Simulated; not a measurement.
# CaSnO3 (R-3): converging the G0W0 gap

Aim: see how the G0W0 gap of CaSnO3 (R-3) on LDA moves with empty bands and screening cutoff, and what each rung costs.

Method: G0W0 on LDA, plane waves, PAW.

### Step 1. Starting point

Symmetry: R-3, No. 148, trigonal system. Conventional cell: a = 5.487 Å, b = 5.487 Å, c = 15.287 Å, α = 90.00°, β = 90.00°, γ = 120.00°. Nearest to Ca lie 6 O at 2.29 to 2.57 Å. Nearest to Sn lie 6 O at 2.01 to 2.06 Å. Nearest to O lie 2 Sn at 2.01 to 2.06 Å and 2 Ca at 2.29 to 2.57 Å. Farther neighbours and most contacts between anions are not listed.

As a file:

```cif
data_structure
_symmetry_space_group_name_H-M 'R-3:H'
_symmetry_Int_Tables_number 148
_cell_length_a 5.4870
_cell_length_b 5.4870
_cell_length_c 15.2865
_cell_angle_alpha 90.000
_cell_angle_beta 90.000
_cell_angle_gamma 120.000
_cell_volume 398.58
loop_
_atom_site_label
_atom_site_type_symbol
_atom_site_symmetry_multiplicity
_atom_site_Wyckoff_symbol
_atom_site_fract_x
_atom_site_fract_y
_atom_site_fract_z
_atom_site_occupancy
Ca1 Ca 6 c 0.33333 0.66667 0.03367 1
Sn1 Sn 6 c 0.00000 0.00000 0.15530 1
O1 O 18 f 0.31533 0.03767 0.23767 1
```

The cell and positions come from the Crystallography Open Database and are kept as given unless a step says otherwise.

### Step 2. 396 empty bands, screening to 120 eV

Now the one-shot GW correction: screening in the RPA, then the self-energy of the levels asked for. This step takes hard PAW files.

input.yaml reads:

```yaml
crystal:
  lattice:
    - [2.7435189152, 1.5839713842, 5.0955018022]
    - [-2.7435189152, 1.5839713842, 5.0955018022]
    - [0.0, -3.1679427685, 5.0955018022]
  atoms:
    - { symbol: Ca, position: [0.633, 0.633, 0.633] }
    - { symbol: Ca, position: [0.367, 0.367, 0.367] }
    - { symbol: Sn, position: [0.8447, 0.8447, 0.8447] }
    - { symbol: Sn, position: [0.1553, 0.1553, 0.1553] }
    - { symbol: O, position: [0.8, 0.04, 0.447] }
    - { symbol: O, position: [0.04, 0.447, 0.8] }
    - { symbol: O, position: [0.447, 0.8, 0.04] }
    - { symbol: O, position: [0.2, 0.96, 0.553] }
    - { symbol: O, position: [0.96, 0.553, 0.2] }
    - { symbol: O, position: [0.553, 0.2, 0.96] }
kpoints:
  mp_grid: { grid: [4, 4, 4] }
hamiltonian:
  xc: lda
  pseudopotentials: { kind: paw, source: dft }
scf:
  occupations: { method: fixed }
gw:
  n_empty_bands: 396
  ecut_chi: 120
  qp_bands: [v2, c2]
  qp_kpoints: band_edges
  screening: { model: contour_deformation }
```

On the command line:

```console
> dft run input.yaml --threads 3 --pin off --max-ram 64512MiB --backend cuda --events-out ev --progress --plain --runs-dir out --devices 1 --max-vram 24GiB  # rebuilt from the run's record
```

Numbers of over 12 decimals in the logs are rounded to 6 here.

The program printed:

```text
GPUs: using 1 of 1 available (devices: 1).
Engine: dft, x86_64-unknown-linux-gnu
Pseudopotentials: kind: paw
Pseudopotential: Ca, paw, valence charge 10, recommended cutoff 520 eV (normal), Ca.paw
Pseudopotential: Sn, paw, valence charge 22, recommended cutoff 640 eV (normal), Sn.paw
Pseudopotential: O, paw, valence charge 6, recommended cutoff 930 eV (normal), O.paw
Functional definition: SPW92
  exchange = slater_x
  correlation = pw_c
device memory: the entry about to start is reckoned to put 5.0 GiB on a device that reports 66.6 GiB free (of which the cap on the GPU budget leaves the run 24.0 GiB)
GPU FFT provider: cuFFT
GPU libraries: cuBLAS 13.8.2, cuFFT 12.4.0, cuSOLVER 12.3.4
Crystal: 10 atoms, lattice volume = 132.860 Å³
Basis set: ecut = 930 eV, 8575 PW (Γ)
Bands: 60, of which v1, the nominal top of the filled ones, is band 50 counted from 1 (49 counted from 0)
Symmetry: 6 space group operations
Space group: R-3 (ITA 148), of the structure as read, at distance tolerance 5.1e-5 Å
k-points: 14 of 64
Non-local potential: Ca, projectors of the file, l = 0: 2, l = 1: 2, l = 2: 2, l = 3: 1
Non-local potential: Sn, projectors of the file, l = 0: 3, l = 1: 3, l = 2: 3, l = 3: 2
Non-local potential: O, projectors of the file, l = 0: 2, l = 1: 2, l = 2: 1
PAW form: soft (Blöchl's): semilocal exchange-correlation on the pseudo side does not see the compensation charge
PAW frozen core: Ca, regenerated for the run's functional, and the local potential with it (the file was generated under x = pbe(κ = 0.804, μ = 0.219515), c = pbe(β = 0.066725))
PAW frozen core: Sn, regenerated for the run's functional, and the local potential with it (the file was generated under x = pbe(κ = 0.804, μ = 0.219515), c = pbe(β = 0.066725))
PAW frozen core: O, regenerated for the run's functional, and the local potential with it (the file was generated under x = pbe(κ = 0.804, μ = 0.219515), c = pbe(β = 0.066725))
PAW one-centre angular grid: Ca, 194 points (default); XC on 64 Gauss nodes
PAW one-centre angular grid: Sn, 590 points (default); XC on 64 Gauss nodes
PAW one-centre angular grid: O, 110 points (default); XC on 64 Gauss nodes
Initial density: superposition of atomic densities (chi_scale 0.1, normalization cell, long waves kept (reshape's long-wave potential 0.03 eV rms))
Initial wavefunctions: pseudopotential atomic-orbital guess
GPU buffer pool allocated for 373248 grid points (all kernels)
GPU transforms: local potential and band sums: pruned to the plane-wave sphere, on 64×64×64
Functional: x = slater, c = lda
SCF iter   1: F=—  HF=-26049.722674 eV  |F-HF|=—  |Δ(HF+E_count)|=         —  Δρ=7.78e-2  dr2=1.11e1  ethr=3.10e-3  ⟨swp⟩=6.1  Hψ=3127  notcnv=0  defer=101
preconditioner: auto → Resta (q_TF=auto, 2.602 Å⁻¹)  ε∞=4.0  [insulator: Δε(μ)=3.266 eV  Ē_g=16.613 eV  n_scr=46 (ndim 8)  ℏωp=28.8 eV  f_vac=0.002  ε∞_Penn≈4.0]
SCF iter   2: F=—  HF=-26046.690136 eV  |F-HF|=—  |Δ(HF+E_count)|=    3.03e0  Δρ=3.39e-2  dr2=2.22e0  ethr=3.10e-3  ⟨swp⟩=4.3  Hψ=1813  notcnv=0  defer=93
SCF iter   3: F=—  HF=-26046.017282 eV  |F-HF|=—  |Δ(HF+E_count)|=   6.73e-1  Δρ=1.89e-2  dr2=3.84e-1  ethr=2.22e-3  ⟨swp⟩=4.0  Hψ=1462  notcnv=0  defer=104
SCF iter   4: F=—  HF=-26045.920793 eV  |F-HF|=—  |Δ(HF+E_count)|=   9.65e-2  Δρ=5.44e-3  dr2=4.27e-2  ethr=3.84e-4  ⟨swp⟩=3.4  Hψ=1284  notcnv=0  defer=110
SCF iter   5: F=—  HF=-26045.913555 eV  |F-HF|=—  |Δ(HF+E_count)|=   7.24e-3  Δρ=1.25e-3  dr2=2.42e-3  ethr=4.27e-5  ⟨swp⟩=3.6  Hψ=1124  notcnv=0  defer=112
SCF iter   6: F=—  HF=-26045.913695 eV  |F-HF|=—  |Δ(HF+E_count)|=   1.40e-4  Δρ=3.17e-4  dr2=1.54e-4  ethr=2.42e-6  ⟨swp⟩=2.9  Hψ=1099  notcnv=0  defer=112
SCF iter   7: F=—  HF=-26045.913703 eV  |F-HF|=—  |Δ(HF+E_count)|=   7.21e-6  Δρ=9.44e-5  dr2=1.10e-5  ethr=1.54e-7  ⟨swp⟩=2.0  Hψ=1393  notcnv=0  defer=112
SCF iter   8: F=—  HF=-26045.913703 eV  |F-HF|=—  |Δ(HF+E_count)|=   3.64e-7  Δρ=3.23e-5  dr2=9.33e-7  ethr=1.10e-8  ⟨swp⟩=2.0  Hψ=1507  notcnv=0  defer=108
SCF iter   9: F=-26045.913703 eV  HF=-26045.913703 eV  |F-HF|=1.54e-9  |Δ(HF+E_count)|=   4.87e-8  Δρ=4.79e-6  dr2=3.46e-8  ethr=1.00e-10  ⟨swp⟩=13.9  Hψ=4618  notcnv=0
SCF 1 converged in 9 iterations: F = -26045.913703 eV  dr2 = 3.46e-8
  greatest PAW one-centre occupation: 1.001 electrons in one spin orbital (limit 2), on the Sn atom at site 3 (counted from 0), in its partial waves of l = 0
device memory: the entry about to start is reckoned to put 5.9 GiB (of the 6.1 GiB reckoned in all, the device holds 0.1 GiB already) on a device that reports 74.2 GiB free (of which the cap on the GPU budget leaves the run 23.9 GiB)
NSCF: frozen V_eff on 14 k-points
the band table was solved once the SCF had ended and its energy, with any forces and stress, was formed, with the checks that follow a solve (3161 applications of the Hamiltonian). They found nothing against the state; the energy, forces and stress were not computed again (output.eigenvalues in the input reference)
device memory: the entry about to start is reckoned to put 6.4 GiB on a device that reports 74.9 GiB free (of which the cap on the GPU budget leaves the run 24.0 GiB)
NSCF: frozen V_eff on 14 k-points
G₀W₀ screening: q 1/14
[... further progress lines ...]
device memory: the entry about to start is reckoned to put 1.4 GiB on a device that reports 70.5 GiB free (of which the cap on the GPU budget leaves the run 24.0 GiB)
NSCF: frozen V_eff on 1 k-points
device memory: the entry about to start is reckoned to put 1.4 GiB on a device that reports 70.5 GiB free (of which the cap on the GPU budget leaves the run 24.0 GiB)
NSCF: frozen V_eff on 1 k-points
device memory: the entry about to start is reckoned to put 1.4 GiB on a device that reports 70.4 GiB free (of which the cap on the GPU budget leaves the run 24.0 GiB)
NSCF: frozen V_eff on 1 k-points
SCF converged after 9 iterations
Free energy (F): -26045.913703 eV
Harris-Foulkes:  -26045.913703 eV  (|F-HF|=1.54e-9)
Internal energy: -26045.913703 eV  (E = F + TS)
E sigma→0 (E₀):  -26045.913703 eV
Fermi energy:    8.224944 eV
--- Per-component energies (eV) ---
  E_band       = -1680.799949
  E_kinetic    = 3718.010617
  E_local      = -15941.462976  (includes V_loc(G=0)·N_el)
  E_nonlocal   = 1580.291675
  E_hartree    = 6026.392616
  E_xc         = -1271.639613
  E_vxc        = -1626.808441  (∫ρ·V_xc dr)
  E_paw        = -10807.717505  (= ΣΔE_a)
  E_vpaw       = -1463.622976  (= ΣTr[D̂ρ^β])
  E_aug_tail   = 0.000093  (compensation charges beyond the density's cutoff)
  E_ewald      = -9352.627859
  E_core_change = 2.839248  (= ΣΔE_core)
  E_smearing   = -0.000000  (= −TS)
  E_closure    = -0.000000  (closes the sum)
  Σ components = -26045.913703   (vs F -26045.913703, Δ=0.00e0)
--- Band table (eV; the first three rows and the last of 14) ---
  k-point 0: bands = [... 46 lower, 7.8571, 7.8758, 7.9063, 7.9063, 11.4958, 14.7179, 14.9512, 14.9512, ... 6 higher]
  k-point 1: bands = [... 46 lower, 7.8444, 7.9195, 8.0037, 8.1161, 12.5310, 14.4660, 14.6588, 14.7778, ... 6 higher]
  k-point 2: bands = [... 46 lower, 7.8914, 8.0015, 8.0269, 8.0428, 13.7754, 14.2844, 14.7201, 14.7441, ... 6 higher]
  k-point 13: bands = [... 46 lower, 8.0184, 8.0184, 8.0241, 8.0241, 12.8956, 14.6157, 15.1373, 15.1373, ... 6 higher]
--- G₀W₀: contour deformation, 6 samples at zero and on the imaginary axis and 2 off it, 64 q-points, 396 empty bands' worth ---
  eigenvalues of the whole cell's RPA ε∞ on this k-mesh (on a slab, of 1 + 4πα/V) = 3.4129, 3.8017, 3.8017; static W/v taken at q = 0 is 0.271842
  bands read: the sum over 446 bands ends inside a degenerate multiplet in 1 slot, whose members it reads at an even weight; the widest, k=13: bands 446 to 447 (counted from 1) at 1/2 each
  gw.qp_kpoints: band_edges: 14 of 14 stored k-points solved, in 1 pass; an edge of the gap read off the rows below is read off those points alone
    ik  band        ε_KS         Σx   Σc(E_QP)       V_xc       Z   E_QP_lin       E_QP  E_QP is
     0    49      7.9063   -25.9216     4.3974   -20.8055  0.7628     7.1808     7.1875  root
     0    50      7.9063   -25.9216     4.3974   -20.8055  0.7628     7.1808     7.1875  root
     0    51     11.4958   -11.4258    -3.4726   -16.0001  0.8294    12.6054    12.5975  root
     0    52     14.7179    -7.6402    -5.0007   -14.6080  0.8145    16.7375    16.6850  root
     1    49      8.0037   -25.8926     4.4989   -20.6625  0.7606     7.2654     7.2725  root
     1    50      8.1161   -26.2845     4.4115   -21.1762  0.7627     7.4130     7.4192  root
     1    51     12.5310   -12.7011    -3.4971   -17.4527  0.8181    13.7971    13.7854  root
     1    52     14.4660    -7.4388    -4.8421   -14.1284  0.8206    16.3557    16.3135  root
     2    49      8.0269   -25.9245     4.5495   -20.6225  0.7610     7.2668     7.2744  root
     2    50      8.0428   -25.7613     4.6157   -20.3807  0.7590     7.2700     7.2780  root
     2    51     13.7754   -12.8530    -4.0516   -18.4545  0.8094    15.3489    15.3253  root
     2    52     14.2844    -9.3498    -4.6670   -15.8089  0.8183    16.1131    16.0765  root
     3    49      8.0573   -26.0688     4.4530   -20.8915  0.7619     7.3262     7.3331  root
     3    50      8.2143   -26.3370     4.4889   -21.1369  0.7622     7.4966     7.5031  root
     3    51     12.6268   -12.7340    -3.5963   -17.6436  0.8179    13.9534    13.9402  root
     3    52     14.3062    -7.2617    -4.8250   -13.9082  0.8226    16.1679    16.1277  root
     4    49      8.0743   -26.2141     4.4612   -21.0506  0.7614     7.3655     7.3719  root
     4    50      8.2056   -26.1059     4.5670   -20.7948  0.7609     7.4544     7.4617  root
     4    51     13.6344   -12.5965    -4.1006   -18.2763  0.8123    15.2375    15.2136  root
     4    52     14.1936    -8.5996    -4.7387   -15.1373  0.8214    16.0298    15.9926  root
     5    49      8.0558   -26.1220     4.4694   -20.9385  0.7618     7.3351     7.3418  root
     5    50      8.1990   -26.2072     4.5475   -20.9264  0.7610     7.4586     7.4657  root
     5    51     13.4776   -12.2815    -4.0280   -17.8392  0.8141    15.0290    15.0072  root
     5    52     14.3095    -7.6893    -4.6867   -14.1187  0.8213    16.0881    16.0522  root
[...]
12    49      8.0099   -26.0950     4.4709   -20.9039  0.7620     7.2829     7.2897  root
    12    50      8.1236   -26.0703     4.5247   -20.8081  0.7613     7.3789     7.3861  root
    12    51     13.8207   -11.6993    -4.4315   -17.8887  0.8149    15.6107    15.5787  root
    12    52     14.1773   -10.7709    -4.5701   -17.1316  0.8131    16.0038    15.9678  root
    13    49      8.0241   -26.3061     4.4724   -21.1231  0.7617     7.3069     7.3134  root
    13    50      8.0241   -26.3061     4.4724   -21.1231  0.7617     7.3069     7.3134  root
    13    51     12.8956   -13.6684    -3.7433   -18.8404  0.8136    14.3410    14.3242  root
    13    52     14.6157   -10.6665    -3.9215   -15.8763  0.8149    15.9210    15.9039  root
```

The job ended after 53 s (1 × NVIDIA H100 80GB HBM3 (shared by 3 runs) with 3 threads of AMD EPYC 7R13 (Zen 3), shared host; peak memory 2.6 GiB).

In the SCF lines HF is the Harris–Foulkes energy and dr2 the Hartree energy of the density residual, in eV; the loop may stop once dr2 is under the threshold and the program's other checks hold. Hψ counts applications of the Hamiltonian.

This step gave:

* bands summed: 446
* RPA ε∞ on this mesh (eigenvalues): 3.413, 3.802, 3.802
* plane waves in the screening matrix: 399
* q-points in the mesh: 64
* G0W0 gap on the mesh: 5.094 eV
* k of the valence top: 0, 0.25, 0.25
* k of the conduction bottom: 0, 0, 0
* starting gap on the mesh: 3.271 eV
* Z at the valence top: 0.7622
* Z at the conduction bottom: 0.8294
* least direct G0W0 gap on the computed points: 5.410 eV

The gap on the mesh goes from 3.27 eV to 5.09 eV, a correction of +1.82 eV. Between the two edge states, bare exchange in place of the xc potential would open the gap by 9.77 eV, and correlation takes back 7.96 eV.

[end of part 1 of 2]

[Paths, hosts, dates, memory and timing lines, banners, echoed tables and standing remarks are left out of the program output.]

[Logs are printed without paths, hosts, clocks, repeated set-up lines and the standing remarks that a program may print on its own settings, such as how far it seeks lower states.]

[Runs of the session that timed out or met a known fault of the program may be left out.]

[Cells called generated may have been cut or substituted from an entry of the Crystallography Open Database or the Materials Project.]

[Hosts, paths, dates, database ids (printed as entryN), source tags and the programs' standing remarks are cut or masked in the printed files.]
